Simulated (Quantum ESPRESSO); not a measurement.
## NaI (Fm-3m): a volume series of phonon spectra

Aim: how the vibrations of NaI shift with volume, and the expansion that follows.

What experiment has found for this phase:
- volume expansion coefficient 135 1e-6/K near room temperature (given in “Descriptors for thermal expansion in solids”, 2017, arXiv:1701.03966)

Program: Quantum ESPRESSO 7.5. Level of theory: DFT LDA, scalar-relativistic, plane waves, GBRV ultrasoft pseudopotentials. Results are calculated unless marked as measured.

## (1) Starting point

The structure is cubic, space group Fm-3m (No. 225). The conventional cell has a = 6.473 Å, b = 6.473 Å, c = 6.473 Å, α = 90.00°, β = 90.00°, γ = 90.00°. Nearest to Na lie 6 I at 3.24 Å. Nearest to I lie 6 Na at 3.24 Å. Farther neighbours and most contacts between anions are not listed.

## (2) Probe on a coarse mesh

A cheap single point shows whether the cell is a metal or an insulator and how far it is from rest; that sets the k-mesh and the occupations of what follows.

Input file probe.in:

```
&control
   calculation = 'scf'
   prefix = 'x'
   outdir = './tmp'
   pseudo_dir = './pseudo'
   tprnfor = .true.
   tstress = .true.
   verbosity = 'high'
/
&system
   ibrav = 0
   nat = 2
   ntyp = 2
   ecutwfc = 45.0
   ecutrho = 270.0
   occupations = 'smearing'
   smearing = 'gaussian'
   degauss = 0.01
/
&electrons
   conv_thr = 1.0d-07
   mixing_beta = 0.7
   electron_maxstep = 100
/
ATOMIC_SPECIES
 Na     22.9898  Na.upf
 I     126.9045  I.upf
CELL_PARAMETERS angstrom
     0.000000000    3.236400000    3.236400000
     3.236400000    0.000000000    3.236400000
     3.236400000    3.236400000    0.000000000
ATOMIC_POSITIONS crystal
 Na     0.000000000   0.000000000   0.000000000
 I      0.500000000   0.500000000   0.500000000
K_POINTS automatic
 6 6 6 0 0 0
```

Run with:

```bash
OMP_NUM_THREADS=1 mpirun -n 4 pw.x -nk 4 -in probe.in > probe.out
```

The program printed:

```text
Program PWSCF v.7.5

     This program is part of the open-source Quantum ESPRESSO suite
     for quantum simulation of materials; please cite
         "P. Giannozzi et al., J. Phys.:Condens. Matter 21 395502 (2009);
         "P. Giannozzi et al., J. Phys.:Condens. Matter 29 465901 (2017);
         "P. Giannozzi et al., J. Chem. Phys. 152 154105 (2020);
     in publications or presentations arising from this work. More details at

     Message from routine setup:
     using ibrav=0 with symmetry is DISCOURAGED, use correct ibrav instead

     G-vector sticks info
     --------------------
     sticks:   dense  smooth     PW     G-vecs:    dense   smooth      PW
     Sum        1393     925    283                34327    18643    3119

     Using Slab Decomposition

     bravais-lattice index     =            0
     lattice parameter (alat)  =       8.6492  a.u.
     unit-cell volume          =     457.5233 (a.u.)^3
     number of atoms/cell      =            2
     number of atomic types    =            2
     number of electrons       =        16.00
     number of Kohn-Sham states=           12
     kinetic-energy cutoff     =      45.0000  Ry
     charge density cutoff     =     270.0000  Ry
     scf convergence threshold =      1.0E-07
     mixing beta               =       0.7000
     number of iterations used =            8  plain     mixing
     Exchange-correlation= SLA  PZ   NOGX NOGC
                           (   1   1   0   0   0   0   0)

     celldm(1)=   8.649202  celldm(2)=   0.000000  celldm(3)=   0.000000
     celldm(4)=   0.000000  celldm(5)=   0.000000  celldm(6)=   0.000000

     crystal axes: (cart. coord. in units of alat)
               a(1) = (   0.000000   0.707107   0.707107 )
               a(2) = (   0.707107   0.000000   0.707107 )
               a(3) = (   0.707107   0.707107   0.000000 )

     reciprocal axes: (cart. coord. in units 2 pi/alat)
               b(1) = ( -0.707107  0.707107  0.707107 )
               b(2) = (  0.707107 -0.707107  0.707107 )
               b(3) = (  0.707107  0.707107 -0.707107 )

     PseudoPot. # 1 for Na read from file:
     ./pseudo/Na.upf
     Pseudo is Ultrasoft, Zval =  9.0
     Using radial grid of  819 points,  5 beta functions with:
                l(1) =   0
                l(2) =   0
                l(3) =   1
                l(4) =   1
                l(5) =   2
     Q(r) pseudized with  8 coefficients,  rinner =    1.250   1.250   1.250
                                                       1.250   1.250

     PseudoPot. # 2 for I  read from file:
     ./pseudo/I.upf
     Pseudo is Ultrasoft + core correction, Zval =  7.0
     Using radial grid of  893 points,  6 beta functions with:
                l(1) =   0
                l(2) =   0
                l(3) =   1
                l(4) =   1
                l(5) =   2
                l(6) =   2
     Q(r) pseudized with  8 coefficients,  rinner =    1.500   1.500   1.500
                                                       1.500   1.500

     atomic species   valence    mass     pseudopotential
     Na                9.00    22.98980     Na( 1.00)
     I                 7.00   126.90450     I ( 1.00)

     48 Sym. Ops., with inversion, found

                                    s                        frac. trans.

      isym =  1     identity

 cryst.   s( 1) = (     1          0          0      )
                  (     0          1          0      )
                  (     0          0          1      )

 cart.    s( 1) = (  1.0000000 -0.0000000  0.0000000 )
                  ( -0.0000000  1.0000000  0.0000000 )
                  ( -0.0000000  0.0000000  1.0000000 )

      isym =  2     180 deg rotation - cart. axis [0,0,1]

 cryst.   s( 2) = (     0          1         -1      )
                  (     1          0         -1      )
                  (     0          0         -1      )

 cart.    s( 2) = ( -1.0000000  0.0000000  0.0000000 )
                  (  0.0000000 -1.0000000  0.0000000 )
                  (  0.0000000 -0.0000000  1.0000000 )

      isym =  3     180 deg rotation - cart. axis [0,1,0]

 cryst.   s( 3) = (     0         -1          1      )
                  (     0         -1          0      )
                  (     1         -1          0      )

 cart.    s( 3) = ( -1.0000000 -0.0000000 -0.0000000 )
                  (  0.0000000  1.0000000 -0.0000000 )
                  (  0.0000000  0.0000000 -1.0000000 )

      isym =  4     180 deg rotation - cart. axis [1,0,0]

 cryst.   s( 4) = (    -1          0          0      )
                  (    -1          0          1      )
                  (    -1          1          0      )

 cart.    s( 4) = (  1.0000000  0.0000000 -0.0000000 )
                  ( -0.0000000 -1.0000000 -0.0000000 )
                  ( -0.0000000 -0.0000000 -1.0000000 )

      isym =  5     180 deg rotation - cart. axis [1,1,0]

 cryst.   s( 5) = (    -1          0          1      )
[...]
cart.    s( 5) = ( -0.0000000  1.0000000 -0.0000000 )
[...]
isym =  6     180 deg rotation - cart. axis [1,-1,0]

 cryst.   s( 6) = (     0         -1          0      )
[...]
cart.    s( 6) = (  0.0000000 -1.0000000 -0.0000000 )
[...]
isym =  7      90 deg rotation - cart. axis [0,0,-1]

 cryst.   s( 7) = (     0          1          0      )
[...]
cart.    s( 7) = (  0.0000000  1.0000000  0.0000000 )
[...]
isym =  8      90 deg rotation - cart. axis [0,0,1]

 cryst.   s( 8) = (     1          0         -1      )
[...]
cart.    s( 8) = ( -0.0000000 -1.0000000  0.0000000 )
[...]
isym =  9     180 deg rotation - cart. axis [1,0,1]

 cryst.   s( 9) = (    -1          1          0      )
[...]
cart.    s( 9) = (  0.0000000  0.0000000  1.0000000 )
[...]
isym = 10     180 deg rotation - cart. axis [-1,0,1]

 cryst.   s(10) = (     0          0         -1      )
[...]
cart.    s(10) = ( -0.0000000  0.0000000 -1.0000000 )
[...]
isym = 11      90 deg rotation - cart. axis [0,1,0]

 cryst.   s(11) = (     0          0          1      )
[...]
cart.    s(11) = ( -0.0000000 -0.0000000  1.0000000 )
[...]
isym = 12      90 deg rotation - cart. axis [0,-1,0]

 cryst.   s(12) = (     1         -1          0      )
[...]
cart.    s(12) = (  0.0000000 -0.0000000 -1.0000000 )
[...]
6.3276   8.7680   8.7680   9.9446

     occupation numbers
     1.0000   1.0000   1.0000   1.0000   1.0000   1.0000   1.0000   1.0000
     0.0000   0.0000   0.0000   0.0000

          k = 0.2357 0.0000-0.0000 (  2333 PWs)   bands (ev):

   -48.4271 -20.9254 -20.9246 -20.9246  -9.5612   0.7037   1.2519   1.2519
     5.9325   8.2583   9.3497   9.9057

     occupation numbers
     1.0000   1.0000   1.0000   1.0000   1.0000   1.0000   1.0000   1.0000
     0.0000   0.0000   0.0000   0.0000

          k = 0.3536 0.1179-0.1179 (  2337 PWs)   bands (ev):

   -48.4271 -20.9274 -20.9249 -20.9248  -9.4352  -0.0562   1.0454   1.0856
     6.7133   8.1040   8.5593   9.8898

     occupation numbers
     1.0000   1.0000   1.0000   1.0000   1.0000   1.0000   1.0000   1.0000
     0.0000   0.0000   0.0000   0.0000

          k =-0.2357-0.4714 0.4714 (  2342 PWs)   bands (ev):

   -48.4271 -20.9291 -20.9253 -20.9249  -9.3272  -0.5705   0.7807   1.0515
     6.9081   7.9760   9.3561   9.5651

     occupation numbers
     1.0000   1.0000   1.0000   1.0000   1.0000   1.0000   1.0000   1.0000
     0.0000   0.0000   0.0000   0.0000

          k =-0.1179-0.3536 0.3536 (  2347 PWs)   bands (ev):

   -48.4271 -20.9287 -20.9255 -20.9245  -9.3531  -0.4484   0.7045   1.1776
     7.0806   8.1186   9.2157   9.2936

     occupation numbers
     1.0000   1.0000   1.0000   1.0000   1.0000   1.0000   1.0000   1.0000
     0.0000   0.0000   0.0000   0.0000

          k = 0.0000-0.2357 0.2357 (  2325 PWs)   bands (ev):

[...]
occupation numbers
[...]
k = 0.4714 0.0000-0.0000 (  2357 PWs)   bands (ev):

[...]
occupation numbers
[...]
k =-0.1179-0.5893 0.5893 (  2330 PWs)   bands (ev):

[...]
occupation numbers
[...]
k =-0.0000-0.4714 0.4714 (  2315 PWs)   bands (ev):

[...]
occupation numbers
[...]
k =-0.7071 0.0000 0.0000 (  2346 PWs)   bands (ev):

   -48.4270 -20.9284 -20.9260 -20.9260  -9.2693  -0.4836   0.7071   0.7071
     5.7336   6.8564  11.0833  12.5034

     occupation numbers
     1.0000   1.0000   1.0000   1.0000   1.0000   1.0000   1.0000   1.0000
     0.0000   0.0000   0.0000   0.0000

          k =-0.2357-0.4714 0.7071 (  2336 PWs)   bands (ev):

   -48.4271 -20.9280 -20.9261 -20.9251  -9.3345  -0.2649   0.5289   0.9474
     7.1722   8.0553   8.2614  10.3193

     occupation numbers
     1.0000   1.0000   1.0000   1.0000   1.0000   1.0000   1.0000   1.0000
     0.0000   0.0000   0.0000   0.0000

          k =-0.1179-0.3536 0.5893 (  2328 PWs)   bands (ev):

   -48.4271 -20.9282 -20.9265 -20.9254  -9.2824  -0.2986   0.2639   0.8049
     7.2939   7.9180   9.1818   9.8107

     occupation numbers
     1.0000   1.0000   1.0000   1.0000   1.0000   1.0000   1.0000   1.0000
     0.0000   0.0000   0.0000   0.0000

          k =-0.7071 0.2357 0.0000 (  2326 PWs)   bands (ev):

   -48.4270 -20.9278 -20.9266 -20.9261  -9.2629  -0.2453   0.3341   0.5534
     6.6162   7.8140   9.8633   9.8958

     occupation numbers
     1.0000   1.0000   1.0000   1.0000   1.0000   1.0000   1.0000   1.0000
     0.0000   0.0000   0.0000   0.0000

     the Fermi energy is     3.9184 ev

!    total energy              =    -160.00789547 Ry
     estimated scf accuracy    <       0.00000002 Ry
     smearing contrib. (-TS)   =      -0.00000000 Ry
     internal energy E=F+TS    =    -160.00789547 Ry

     The total energy is F=E-TS. E is the sum of the following terms:
     one-electron contribution =     -85.42251952 Ry
     hartree contribution      =      46.80451267 Ry
     xc contribution           =     -61.43654909 Ry
     ewald contribution        =     -59.95333953 Ry

     convergence has been achieved in   6 iterations

     Forces acting on atoms (cartesian axes, Ry/au):

     atom    1 type  1   force =    -0.00000000   -0.00000000    0.00000000
     atom    2 type  2   force =     0.00000000    0.00000000   -0.00000000
     The non-local contrib.  to forces
     atom    1 type  1   force =    -0.00000000   -0.00000000    0.00000000
     atom    2 type  2   force =     0.00000000   -0.00000000    0.00000000
     The ionic contribution  to forces
     atom    1 type  1   force =    -0.00000000   -0.00000000   -0.00000000
     atom    2 type  2   force =    -0.00000000    0.00000000   -0.00000000
     The local contribution  to forces
     atom    1 type  1   force =    -0.00000000   -0.00000000   -0.00000000
     atom    2 type  2   force =     0.00000000    0.00000000    0.00000000
     The core correction contribution to forces
     atom    1 type  1   force =     0.00000000    0.00000000    0.00000000
     atom    2 type  2   force =     0.00000000   -0.00000000    0.00000000
     The Hubbard contrib.    to forces
     atom    1 type  1   force =     0.00000000    0.00000000    0.00000000
     atom    2 type  2   force =     0.00000000    0.00000000    0.00000000
     The SCF correction term to forces
     atom    1 type  1   force =    -0.00000000    0.00000000    0.00000000
     atom    2 type  2   force =     0.00000000    0.00000000   -0.00000000

     Total force =     0.000000     Total SCF correction =     0.000000

     Computing stress (Cartesian axis) and pressure

          total   stress  (Ry/bohr**3)                   (kbar)     P=      -16.31
  -0.00011088   0.00000000   0.00000000          -16.31        0.00        0.00
   0.00000000  -0.00011088  -0.00000000            0.00      -16.31       -0.00
   0.00000000  -0.00000000  -0.00011088            0.00       -0.00      -16.31

     kinetic stress (kbar)   5037.15     -0.00     -0.00
                               -0.00   5037.15     -0.00
                               -0.00     -0.00   5037.15

     local   stress (kbar)   9032.15      0.00     -0.00
                                0.00   9032.15      0.00
                               -0.00      0.00   9032.15

     nonloc. stress (kbar) -10389.41      0.00      0.00
                                0.00 -10389.41      0.00
                                0.00      0.00 -10389.41

     hartree stress (kbar)   5016.27     -0.00      0.00
                               -0.00   5016.27      0.00
                                0.00      0.00   5016.27

     exc-cor stress (kbar)  11492.74      0.00      0.00
                                0.00  11492.74      0.00
                                0.00      0.00  11492.74

     corecor stress (kbar) -13779.72     -0.00      0.00
                               -0.00 -13779.72     -0.00
                                0.00     -0.00 -13779.72

     ewald   stress (kbar)  -6425.50      0.00     -0.00
                                0.00  -6425.50      0.00
                               -0.00      0.00  -6425.50

     hubbard stress (kbar)      0.00      0.00      0.00
                                0.00      0.00      0.00
                                0.00      0.00      0.00

     DFT-D   stress (kbar)      0.00      0.00      0.00
[...]
XDM     stress (kbar)      0.00      0.00      0.00
[...]
dft-nl  stress (kbar)      0.00      0.00      0.00
                                0.00      0.00      0.00
                                0.00      0.00      0.00

     TS-vdW  stress (kbar)      0.00      0.00      0.00
                                0.00      0.00      0.00
                                0.00      0.00      0.00

     MDB     stress (kbar)      0.00      0.00      0.00
                                0.00      0.00      0.00
                                0.00      0.00      0.00

     3D-RISM stress (kbar)      0.00      0.00      0.00
                                0.00      0.00      0.00
                                0.00      0.00      0.00

     Writing all to output data dir ./tmp/x.save/ :
     XML data file, charge density, pseudopotentials, collected wavefunctions

   JOB DONE.
```

The job ended after 5.3 s (4 MPI ranks of Arm Neoverse N1, shared host; 21 s of CPU time).

Numbers from this step:

| Quantity | Value |
| --- | --- |
| volume per atom | 33.90 Å³ |
| pressure | -1.631 GPa |
| gap on the k-mesh | 3.326 eV |

The start is under -1.6 GPa at this level and looks like an insulator or semiconductor on this mesh.

(Continued in part 2 of 8.)

[Logs are printed without paths, hosts, clocks, repeated set-up lines and the standing remarks that a program may print on its own settings, such as how far it seeks lower states.]

[Hosts, paths, dates, database ids (printed as entryN), source tags and the programs' standing remarks are cut or masked in the printed files.]

[A step with changed settings may run another functional than the one named; its input shows which.]

[Of the runs on displaced cells, only some may be shown.]
